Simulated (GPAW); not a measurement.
# Calculated records

**Near-edge structure at the O K edge of Al2O3 (Corundum, R-3c)**

It takes space group R-3c (No. 167, trigonal). Conventional cell: a = 4.760 Å, b = 4.760 Å, c = 12.996 Å, α = 90.00°, β = 90.00°, γ = 120.00°. Al has 6 O at 1.85 to 1.97 Å nearest. Nearest to O lie 4 Al at 1.85 to 1.97 Å. Farther neighbours and most contacts between anions are not listed.

```
Al O
1.0
     2.38025    1.37424    4.33187
    -2.38025    1.37424    4.33187
     0.00000   -2.74848    4.33187
Al O
4 6
Direct
  0.85216 0.85216 0.85216
  0.64784 0.64784 0.64784
  0.14784 0.14784 0.14784
  0.35216 0.35216 0.35216
  0.05668 0.75000 0.44332
  0.75000 0.44332 0.05668
  0.44332 0.05668 0.75000
  0.94332 0.25000 0.55668
  0.25000 0.55668 0.94332
  0.55668 0.94332 0.25000
```

```yaml
method: X-ray absorption from dipole matrix elements to empty bands, plane-wave PAW revPBE (and 1 further level or step)
program: GPAW 26.7.0
settings_of_one_run: absorber element O, edge K, core hole FCH, cutoff 500 eV, 5×5×5 k-mesh, smearing width 0.02 eV, charge keyword 0 e, hole distance 4.76 Å, k mesh spectrum 7×7×7, empty bands 54, core width tabulated 0.1559 eV
cost: 11 runs, 37 min in all on 4 MPI ranks of Intel Xeon at 2.50GHz (Skylake/Cascade Lake), shared host (the runs of this entry)
notes: The holes are only 4.8 Å apart, so the shape is probably not converged with cell size; no larger cell was run here. The mesh is coarse (0.26 Å⁻¹ between points), so small maxima may be mesh ripples. The structure is a published determination, not relaxed.
absorber_and_edge: O K, atom 5 of the ground-state input (counted from 1)
surroundings: 2 Al at 1.85 Å and 2 Al at 1.97 Å (4-fold, site symmetry 2)
highest_intensity_below_16_ev: 4.2 eV above the zero, height 2.90
photon_energy_of_the_zero_with_the_added_terms: 533.3 eV (raw 542.2 eV; uncertain by a few eV)
```

From V × 0.94 to V × 1.06 the nearest distance grows by 0.074 Å and the zero moves by -1.46 eV. Above their own zero, the maxima move from 4.1 to 4.2 eV, from 7.1 to 7.5 eV and from 23.6 to 22.8 eV. The one highest in energy moves most, in the direction that the rule ΔE·R² ≈ constant for scattering resonances gives. The O K edge of atom 5, with 2 Al at 1.85 Å and 2 Al at 1.97 Å (4-fold, site symmetry 2), has its highest intensity of the first 16 eV at 4.2 eV above the zero, near 537 eV in photon energy (uncertain by a few eV), 2.9 times the mean level of the first 20 eV (Gaussian full width 0.9 eV up to 4 eV, rising linearly to 3.5 eV at 25 eV). At the O K edge of atom 5 polarisation matters most near 7.6 eV, where the curves differ by 1.2 on this scale.

[Logs are printed without paths, hosts, clocks, repeated set-up lines and the standing remarks that a program may print on its own settings, such as how far it seeks lower states.]

[Hosts, paths, dates, database ids (printed as entryN), source tags and the programs' standing remarks are cut or masked in the printed files.]

[Lists of maxima count a maximum above −3 eV only where it reaches 4 % of the highest in the window and stands out from its surroundings by 2 % of it (1.5 % where it reaches 55 %); shoulders and weaker maxima are passed over, and of the rest the first, up to two pre-edge ones and the few strongest are named.]
